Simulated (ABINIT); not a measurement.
**Excitons of LiF (Griceite) on ever denser meshes**

Aim: follow the lowest exciton of LiF (Griceite) as the mesh is refined.

Program: ABINIT 10.8.3. Level of theory: PBE and many-body steps on it, plane waves. Results are calculated unless marked as measured.

## Step 1: Set-up

The structure is cubic, space group Fm-3m (No. 225). The conventional cell has a = 4.028 Å, b = 4.028 Å, c = 4.028 Å, α = 90.00°, β = 90.00°, γ = 90.00°. Nearest to Li lie 6 F at 2.01 Å. Nearest to F lie 6 Li at 2.01 Å. Farther neighbours and most contacts between anions are not listed.

The cell and positions come from the Crystallography Open Database and are kept as given unless a step says otherwise.

## Step 2: Empty states on the mesh, 8×8×8 mesh, 102 bands

This step: ABINIT 10.8.3; DFT, PBE, plane waves, norm-conserving pseudopotentials.

The sums over transitions need many empty states on a uniform mesh; this step solves for them.

Input file run.abi:

```
acell 3*1.0 Angstrom
rprim 
  0.000000000000 2.014000000000 2.014000000000
  2.014000000000 0.000000000000 2.014000000000
  2.014000000000 2.014000000000 -0.000000000000
ntypat 2
znucl 3 9
natom 2
typat 1 2
xred 
  0.000000000000 0.000000000000 0.000000000000
  0.500000000000 0.500000000000 0.500000000000
pp_dirpath "pseudos"
pseudos "Li.upf, F.upf"
ecut 36
ngkpt 8 8 8
nshiftk 1
shiftk 0 0 0
kptopt 1
chksymbreak 0
irdden 1
istwfk *1
nband 102
prtvol 0
optdriver 6
gwr_task "HDIAGO"
paral_kgb 0
occopt 1
indata_prefix "in"
outdata_prefix "out"
tmpdata_prefix "tmp"
```

Launch:

```bash
$ OMP_NUM_THREADS=1 mpirun -n 8 abinit run.abi > log
```

The program printed:

```text
.Version 10.8.3 of ABINIT. v10.8.2 released Aug 2026.

 Symmetries : space group Fm -3 m (#225); Bravais cF (face-center cubic)
[... echo of the input left out ...]
== DATASET  1 ==================================================================
-   mpi_nproc: 8, omp_nthreads: 1 (-1 if OMP is not activated)

--- !DatasetInfo
iteration_state: {dtset: 1, }
dimensions: {natom: 2, nkpt: 29, mband: 102, nsppol: 1, nspinor: 1, nspden: 1, mpw: 1158, }
cutoff_energies: {ecut:  36.0, pawecutdg:  -1.0, }
[...]
Direct band gap semiconductor
 Fundamental gap:     9.115 (eV)
   VBM:    -0.974 (eV) at k: [ 0.0000E+00,  0.0000E+00,  0.0000E+00]
   CBM:     8.141 (eV) at k: [ 0.0000E+00,  0.0000E+00,  0.0000E+00]
 Direct gap:         9.115 (eV) at k: [ 0.0000E+00,  0.0000E+00,  0.0000E+00]

== END DATASET(S) ==============================================================
================================================================================

 -outvars: echo values of variables after computation  --------
           etotal      0.0000000000E+00
            nband         102
             nkpt          29
          spgroup         225
 [... the other variables as echoed above ...]

 Calculation completed.
```

It took 8.6 s on 8 MPI ranks of Arm Neoverse V1, shared host; peak memory 1 GiB; 68 s of CPU time.

This step gave:

* gap: 9.115 eV
* k of the valence top: 0, 0, 0
* k of the conduction bottom: 0, 0, 0
* least direct gap: 9.115 eV
* k points computed: 29
* lowest point of the top converged band, above the valence top: 169.8121 eV

On this mesh the gap is 9.115 eV.

The density comes from a self-consistent run that is not shown.

## Step 3: Screening, 8×8×8 mesh, 94 bands, screening to 239.5 eV

The RPA dielectric matrix is built and inverted for each q.

This step: RPA screening on PBE, plane waves, norm-conserving pseudopotentials.

Changes to run.abi since step 2:

```diff
@@ -20,10 +20,11 @@
 chksymbreak 0
-irdden 1
 istwfk *1
-nband 102
-prtvol 0
-optdriver 6
-gwr_task "HDIAGO"
-paral_kgb 0
 occopt 1
+irdwfk 1
+optdriver 3
+nband 94
+ecuteps 8.8
+inclvkb 2
+awtr 1
+symchi 1
 indata_prefix "in"
```

The program printed:

```text
.Version 10.8.3 of ABINIT. v10.8.2 released Aug 2026.

 Symmetries : space group Fm -3 m (#225); Bravais cF (face-center cubic)
[... echo of the input left out ...]
== DATASET  1 ==================================================================
-   mpi_nproc: 8, omp_nthreads: 1 (-1 if OMP is not activated)

--- !DatasetInfo
iteration_state: {dtset: 1, }
dimensions: {natom: 2, nkpt: 29, mband: 94, nsppol: 1, nspinor: 1, nspden: 1, mpw: 1158, }
cutoff_energies: {ecut:  36.0, pawecutdg:  -1.0, }
[...]
--------------------------------------------------------------------------------
[... chi0 elements left out ...]
 For q-point:  0.000010 0.000020 0.000030
  dielectric constant =   1.9674
  dielectric constant without local fields =   2.0778

  Average fulfillment of the sum rule on Im[epsilon] for q-point    1 :     80.06  [%]
[... wings left out ...]
  q-point number  2        q = ( 0.125000, 0.000000, 0.000000) [r.l.u.]
--------------------------------------------------------------------------------
[... chi0 elements left out ...]
  Average fulfillment of the sum rule on Im[epsilon] for q-point    2 :     93.60  [%]

 [... 27 further q-points ...]
```

Wall time 1.8 min (8 MPI ranks); peak memory 1.7 GiB; 14 min of CPU time.

Numbers from this step:

* ε∞ with local fields, on this mesh, along the program's q direction: 1.967
* the same without local fields: 2.078
* plasma frequency: 29.05 eV
* plane waves in the screening matrix: 137

Local fields lower ε∞ by 5 %.

## Step 4: Self-energy, 8×8×8 mesh, 94 bands, screening to 239.5 eV

The self-energy is evaluated for the states that the input lists, and the levels follow from it, in one-shot runs by the linearised quasiparticle equation.

This step: G0W0 on PBE, plane waves, norm-conserving pseudopotentials.

Changes to run.abi since step 3:

```diff
@@ -23,8 +23,15 @@
 irdwfk 1
-optdriver 3
+optdriver 4
 nband 94
+gwcalctyp 0
+ecutsigx 36
+symsigma 1
+nkptgw 1
+kptgw 
+  0.0000000000 0.0000000000 0.0000000000
+bdgw 
+  3 9
 ecuteps 8.8
-inclvkb 2
-awtr 1
-symchi 1
+irdscr 1
+ppmodel 1
 indata_prefix "in"
```

The program printed:

```text
.Version 10.8.3 of ABINIT. v10.8.2 released Aug 2026.

 Symmetries : space group Fm -3 m (#225); Bravais cF (face-center cubic)
[... echo of the input left out ...]
== DATASET  1 ==================================================================
-   mpi_nproc: 8, omp_nthreads: 1 (-1 if OMP is not activated)

--- !DatasetInfo
iteration_state: {dtset: 1, }
dimensions: {natom: 2, nkpt: 29, mband: 94, nsppol: 1, nspinor: 1, nspden: 1, mpw: 1158, }
cutoff_energies: {ecut:  36.0, pawecutdg:  -1.0, }
[...]
7  23.017 -10.011  -3.078  -4.117   0.879  -0.138  -7.536   2.475  25.492
        8  23.017 -10.011  -3.078  -4.117   0.879  -0.138  -7.536   2.475  25.492
        9  23.017 -10.011  -3.078  -4.117   0.879  -0.138  -7.536   2.475  25.492

== END DATASET(S) ==============================================================
================================================================================

 -outvars: echo values of variables after computation  --------
           etotal      0.0000000000E+00
            nband          94
             nkpt          29
          spgroup         225
 [... the other variables as echoed above ...]

 Calculation completed.
```

Run time: 4.8 s. Hardware: 8 MPI ranks; peak memory 1.2 GiB; 38 s of CPU time.

This step gave:

* G0W0 gap on the points computed: 13.36 eV
* starting gap on the mesh: 9.115 eV
* k of the valence top: 0, 0, 0
* k of the conduction bottom: 0, 0, 0
* least direct G0W0 gap on the computed points: 13.36 eV

The gap on the mesh goes from 9.11 eV to 13.36 eV, a correction of +4.25 eV.

The gap opens by 4.246 eV; the next steps shift the empty bands rigidly by 4.246 eV.

## Step 5: Excitons

Optical absorption needs the electron-hole interaction, solved here in a basis of vertical transitions on the mesh.

This step: Bethe-Salpeter equation on PBE with a scissors shift, plane waves, norm-conserving pseudopotentials.

Changes to run.abi since step 4:

```diff
@@ -23,15 +23,17 @@
 irdwfk 1
-optdriver 4
-nband 94
-gwcalctyp 0
-ecutsigx 36
-symsigma 1
-nkptgw 1
-kptgw 
-  0.0000000000 0.0000000000 0.0000000000
-bdgw 
-  3 9
-ecuteps 8.8
+optdriver 99
+bs_calctype 1
+mbpt_sciss 4.246 eV
+bs_loband 3
+nband 7
+bs_exchange_term 1
+bs_coulomb_term 11
+bs_coupling 0
+bs_algorithm 1
+bs_freq_mesh 0 19 0.1 eV
+zcut 0.15 eV
+ecuteps 4
+ecutwfn 18
+inclvkb 2
 irdscr 1
-ppmodel 1
 indata_prefix "in"
```

The program printed:

```text
.Version 10.8.3 of ABINIT. v10.8.2 released Aug 2026.

 Symmetries : space group Fm -3 m (#225); Bravais cF (face-center cubic)
[... echo of the input left out ...]
== DATASET  1 ==================================================================
-   mpi_nproc: 8, omp_nthreads: 1 (-1 if OMP is not activated)

--- !DatasetInfo
iteration_state: {dtset: 1, }
dimensions: {natom: 2, nkpt: 29, mband: 7, nsppol: 1, nspinor: 1, nspden: 1, mpw: 415, }
cutoff_energies: {ecut:  18.0, pawecutdg:  -1.0, }
electrons: {nelect:   1.00000000E+01, charge:   0.00000000E+00, occopt:   1.00000000E+00, tsmear:   1.00000000E-02, }

 Exciton: Calculation of dielectric properties by solving the Bethe-Salpeter equation
 in frequency domain and reciprocal space on a transitions basis set.
 Based on a program developed by L. Reining, V. Olevano, F. Sottile,
 S. Albrecht, and G. Onida. Incorporated in ABINIT by M. Giantomassi.

.Using double precision arithmetic ; gwpc =  8

[... cell and pseudopotentials left out ...]
--------------------------------------------------------------------------------

 ==== K-mesh for the wavefunctions ====
 Number of points in the irreducible wedge :    29
[... list of points left out ...]
 Together with 48 symmetry operations and time-reversal symmetry
 yields   512 points in the full Brillouin Zone.

 ==== Q-mesh for the screening function ====
 Number of points in the irreducible wedge :    29
[... list of points left out ...]
 Together with 48 symmetry operations and time-reversal symmetry
 yields   512 points in the full Brillouin Zone.

 vcoul_init : cutoff-mode = AUXILIARY_FUNCTION
 q-points for optical limit:   1
     1)      0.000010    0.000020    0.000030
 setmesh: FFT mesh size selected  =    15x   15x   15
          total number of points  =         3375

 ==== Fundamental parameters for the solution of the Bethe-Salpeter equation: ====
 Algorithm: Direct diagonalization.
 Dimension of the v, W matrices,  npweps  = 51
 Cutoff for the wavefunctions,    npwwfn  = 411
 Number of k-points in the IBZ,   nkibz   = 29
 Highest empty band included,     nband   = 7
 === Spin UP ===
 Number of resonant transitions          3072
 Lowest occupied state                   3
 Highest occupied state                  5
 Lowest unoccupied state                 6
 Highest unoccupied state                7
 Minimum frequency [eV]           Emin    =   0.00
 Maximum frequency [eV]           Emax    =  19.00
 Frequency step [eV]              dE      =   0.10
 Lorentzian broadening [eV]       eta     =   0.15
 RPA L0 with KS energies and KS wavefunctions
 Scissors operator energy [eV] =          4.25
 Local fields effects (v term) included
 Excitonic effects (W term) included
 Full W_GG' included
 W is read from an external SCR file
 Resonant-only calculation (Hermitian case)

 Calculating epsilon_Macro(q-->0,w), along the following directions:
 q = (  0.699436  0.000000  0.000000) [r.l.u.]
 q = (  0.000000  0.699436  0.000000) [r.l.u.]
 q = (  0.000000  0.000000  0.699436) [r.l.u.]
 q = (  0.000000  0.605729  0.605729) [r.l.u.]
 q = (  0.605729  0.000000  0.605729) [r.l.u.]
 q = (  0.605729  0.605729  0.000000) [r.l.u.]
 Number of electrons calculated from density =    9.9789; Expected =   10.0000
 average of density, n =  0.090506
 r_s =    1.3817
 omega_plasma =   29.0199 [eV]

. Writing resonant excitonic Hamiltonian on file out_BSR; file size=   0.07 [Gb].
 Direct diagonalization of the resonant excitonic Hamiltonian, Matrix size= 3072
. Using LAPACK sequential version.
 Excitonic eigenvalues in eV up to n=   32
  11.15929  11.19969  11.20292  12.42132  12.42919  12.43001  12.52164  12.52655
  12.52702  12.57299  12.57346  12.68791  12.68825  12.69320  12.85118  12.85123
  12.85131  12.85466  12.85472  12.92983  12.94830  12.95021  13.01317  13.03019
  13.03031  13.03286  13.08693  13.08931  13.08959  13.12498  13.12659  13.12662

 First excitonic eigenvalue=   11.16 [eV]
 Last  excitonic eigenvalue=   27.21 [eV]

 GW  direct gap      13.36  0.00 [eV]
 EXC direct gap      11.16  0.00 [eV]
 EXC binding energy   2.20  0.00 [eV]

 Excitonic eigenvalues up to the GW energy gap [eV]
  1 ( 11.16  0.00)
  2 ( 11.20  0.00)
  3 ( 11.20  0.00)
  4 ( 12.42  0.00)
  5 ( 12.43  0.00)
  6 ( 12.43  0.00)
[...]
48 ( 13.34  0.00)
 49 ( 13.34  0.00)
 50 ( 13.35  0.00)

 Macroscopic dielectric function:
 omega [eV] <KS_RPA_nlf>  <GW_RPA_nlf>  <BSE>
   0.0000   1.6222   0.0000   1.4692   0.0000   1.5948   0.0000
   0.1000   1.6222   0.0001   1.4692   0.0000   1.5949   0.0001
   0.2000   1.6223   0.0002   1.4692   0.0001   1.5950   0.0002
   0.3000   1.6225   0.0003   1.4693   0.0001   1.5951   0.0003
   0.4000   1.6228   0.0005   1.4694   0.0002   1.5954   0.0004
   0.5000   1.6231   0.0006   1.4696   0.0002   1.5957   0.0005
   0.6000   1.6236   0.0007   1.4697   0.0003   1.5961   0.0006
   0.7000   1.6241   0.0008   1.4700   0.0003   1.5965   0.0007
   0.8000   1.6246   0.0009   1.4702   0.0004   1.5971   0.0008
   0.9000   1.6253   0.0011   1.4705   0.0004   1.5977   0.0009

 Writing KS-RPA macroscopic dielectric function without local fields to file: out_RPA_NLF_MDF
 Writing GW-RPA macroscopic dielectric function without local fields to file: out_GW_NLF_MDF
 Writing EXC Macroscopic dielectric function to file: out_EXC_MDF

== END DATASET(S) ==============================================================
================================================================================

 -outvars: echo values of variables after computation  --------
           etotal      0.0000000000E+00
            nband           7
             nkpt          29
          spgroup         225
 [... the other variables as echoed above ...]

 Calculation completed.
```

It took 2.4 min on 8 MPI ranks; peak memory 0.72 GiB.

Numbers from this step:

```yaml
direct_gap_of_the_transition_levels: 13.36 eV
transitions_in_the_window: 3072
first_strong_exciton_over_a_fiftieth_of_the_strongest_listed: 11.16 eV
lowest_state: 11.16 eV
binding_of_the_lowest_state_below_the_direct_gap: 2.202 eV
coulomb_term_of_one_mesh_cell: 1.024 eV
```

The lowest state lies at 11.159 eV, 2.202 eV under the direct gap.

Lines within 3 meV are set at the lowest of them, and the highest group, which the list may cut short, is left out. Exciton lines, with heights relative to the strongest:

```csv
position (eV),lines merged,"oscillator strength, relative"
11.159,1,100
11.200,1,89
11.203,1,88
12.421,1,10
12.429,2,17
12.522,1,0.0
12.527,2,0.0
12.573,2,0.0
12.688,2,0.0
12.693,1,0.0
```

The ε₂ has structure finer than the step of the table below, so its rows give means over 0.5 eV, whole bins alone (the curve runs from 0 to 18.9 eV). Peaks (eV: height): BSE 11.20: 9.65, 13.00: 1.84; no electron-hole interaction 15.30: 2.46, 16.00: 3.75, 17.00: 1.88, 18.50: 1.21; Kohn-Sham, no shift 11.00: 2.42, 11.70: 3.84, 12.70: 1.79, 14.20: 1.27, 17.00: 2.59.

Mean over the three Cartesian directions of q; broadening 0.15 eV; transition window only. Limits: finite bands, cutoff and mesh. Table of ε₂ by photon energy; means over each step:

```csv
photon energy (eV),BSE,no electron-hole interaction,"Kohn-Sham, no shift"
0.5,5.0e-4,2.2e-4,5.8e-4
1.0,0.00107,4.7e-4,0.00118
1.5,0.00161,7.3e-4,0.00180
2.0,0.00222,9.8e-4,0.00246
2.5,0.00285,0.00124,0.00317
3.0,0.00357,0.00152,0.00396
3.5,0.00435,0.00183,0.00490
4.0,0.00529,0.00215,0.00592
4.5,0.00634,0.00250,0.00715
5.0,0.00762,0.00289,0.00864
5.5,0.00916,0.00330,0.0105
6.0,0.0111,0.00380,0.0129
6.5,0.0136,0.00434,0.0161
7.0,0.0169,0.00498,0.0205
7.5,0.0216,0.00572,0.0272
8.0,0.0283,0.00660,0.0385
8.5,0.0388,0.00765,0.0630
9.0,0.0567,0.00892,0.170
9.5,0.0920,0.0105,0.531
10.0,0.180,0.0125,0.872
10.5,0.550,0.0152,1.23
11.0,4.72,0.0189,2.10
11.5,2.89,0.0243,2.33
12.0,0.587,0.0328,2.47
12.5,0.974,0.0486,1.41
13.0,1.50,0.0985,1.64
13.5,0.960,0.303,1.39
14.0,0.897,0.731,0.922
14.5,0.917,1.04,0.769
15.0,0.872,1.73,0.789
15.5,0.871,1.86,0.565
16.0,0.859,3.03,0.758
16.5,0.675,1.64,1.10
17.0,0.469,1.56,2.20
17.5,0.496,1.61,1.48
18.0,0.688,1.00,0.920
18.5,0.855,0.956,0.527
```

## Step 6: Triplet (no exchange term)

Changes to run.abi since step 5:

```diff
@@ -28,3 +28,3 @@
 nband 7
-bs_exchange_term 1
+bs_exchange_term 0
 bs_coulomb_term 11
@@ -32,3 +32,3 @@
 bs_algorithm 1
-bs_freq_mesh 0 19 0.1 eV
+bs_freq_mesh 0 17 0.1 eV
 zcut 0.15 eV
```

The program printed:

```text
.Version 10.8.3 of ABINIT. v10.8.2 released Aug 2026.

 Symmetries : space group Fm -3 m (#225); Bravais cF (face-center cubic)
[... echo of the input left out ...]
== DATASET  1 ==================================================================
-   mpi_nproc: 8, omp_nthreads: 1 (-1 if OMP is not activated)

--- !DatasetInfo
iteration_state: {dtset: 1, }
dimensions: {natom: 2, nkpt: 29, mband: 7, nsppol: 1, nspinor: 1, nspden: 1, mpw: 415, }
cutoff_energies: {ecut:  18.0, pawecutdg:  -1.0, }
electrons: {nelect:   1.00000000E+01, charge:   0.00000000E+00, occopt:   1.00000000E+00, tsmear:   1.00000000E-02, }

 Exciton: Calculation of dielectric properties by solving the Bethe-Salpeter equation
 in frequency domain and reciprocal space on a transitions basis set.
 Based on a program developed by L. Reining, V. Olevano, F. Sottile,
 S. Albrecht, and G. Onida. Incorporated in ABINIT by M. Giantomassi.

.Using double precision arithmetic ; gwpc =  8

[... cell and pseudopotentials left out ...]
--------------------------------------------------------------------------------

 ==== K-mesh for the wavefunctions ====
 Number of points in the irreducible wedge :    29
[... list of points left out ...]
 Together with 48 symmetry operations and time-reversal symmetry
 yields   512 points in the full Brillouin Zone.

 ==== Q-mesh for the screening function ====
 Number of points in the irreducible wedge :    29
[... list of points left out ...]
 Together with 48 symmetry operations and time-reversal symmetry
 yields   512 points in the full Brillouin Zone.

 vcoul_init : cutoff-mode = AUXILIARY_FUNCTION
 q-points for optical limit:   1
     1)      0.000010    0.000020    0.000030
 setmesh: FFT mesh size selected  =    15x   15x   15
[...]
average of density, n =  0.090506
 r_s =    1.3817
 omega_plasma =   29.0199 [eV]

. Writing resonant excitonic Hamiltonian on file out_BSR; file size=   0.07 [Gb].
 Direct diagonalization of the resonant excitonic Hamiltonian, Matrix size= 3072
. Using LAPACK sequential version.
 Excitonic eigenvalues in eV up to n=   32
  10.98794  11.03370  11.03706  12.40833  12.41665  12.41746  12.52159  12.52586
  12.52635  12.56407  12.56466  12.67828  12.67872  12.68455  12.85095  12.85102
  12.85109  12.85460  12.85467  12.90050  12.91627  12.93043  12.93235  13.02691
  13.02706  13.02991  13.08689  13.08907  13.08936  13.12105  13.12607  13.12625

 First excitonic eigenvalue=   10.99 [eV]
 Last  excitonic eigenvalue=   27.21 [eV]

 GW  direct gap      13.36  0.00 [eV]
 EXC direct gap      10.99  0.00 [eV]
 EXC binding energy   2.37  0.00 [eV]

 Excitonic eigenvalues up to the GW energy gap [eV]
  1 ( 10.99  0.00)
  2 ( 11.03  0.00)
  3 ( 11.04  0.00)
[...]
49 ( 13.34  0.00)
 50 ( 13.34  0.00)

 Macroscopic dielectric function:
 omega [eV] <KS_RPA_nlf>  <GW_RPA_nlf>  <BSE>
   0.0000   1.6222   0.0000   1.4692   0.0000   1.6029   0.0000
   0.1000   1.6222   0.0001   1.4692   0.0000   1.6029   0.0001
   0.2000   1.6223   0.0002   1.4692   0.0001   1.6030   0.0002
[...]
0.8000   1.6246   0.0009   1.4702   0.0004   1.6052   0.0009
   0.9000   1.6253   0.0011   1.4705   0.0004   1.6058   0.0010

 Writing KS-RPA macroscopic dielectric function without local fields to file: out_RPA_NLF_MDF
 Writing GW-RPA macroscopic dielectric function without local fields to file: out_GW_NLF_MDF
 Writing EXC Macroscopic dielectric function to file: out_EXC_MDF

== END DATASET(S) ==============================================================
================================================================================

 -outvars: echo values of variables after computation  --------
           etotal      0.0000000000E+00
            nband           7
             nkpt          29
          spgroup         225
 [... the other variables as echoed above ...]

 Calculation completed.
```

It took 2.4 min on 8 MPI ranks; peak memory 0.72 GiB.

The lowest triplet lies at 10.988 eV; without spin-orbit coupling triplets are dark, so no spectrum is read.

(Continued in part 2 of 3.)

[Paths, hosts, dates, memory and timing lines, banners, echoed tables and standing remarks are left out of the program output.]

[Logs are printed without paths, hosts, clocks, repeated set-up lines and the standing remarks that a program may print on its own settings, such as how far it seeks lower states.]

[Runs of the session that timed out or met a known fault of the program may be left out.]

[Hosts, paths, dates, database ids (printed as entryN), source tags and the programs' standing remarks are cut or masked in the printed files.]

[G0W0 gaps are taken among the corrected bands and points alone; a level outside them can change the order at an edge.]

[Where the unnamed code stands beside ABINIT at settings called matched, ABINIT's density can come from a denser mesh and the files from another edition; pairs whose starting gaps differed by over 0.03 eV were left out, so agreement reads better than it is.]
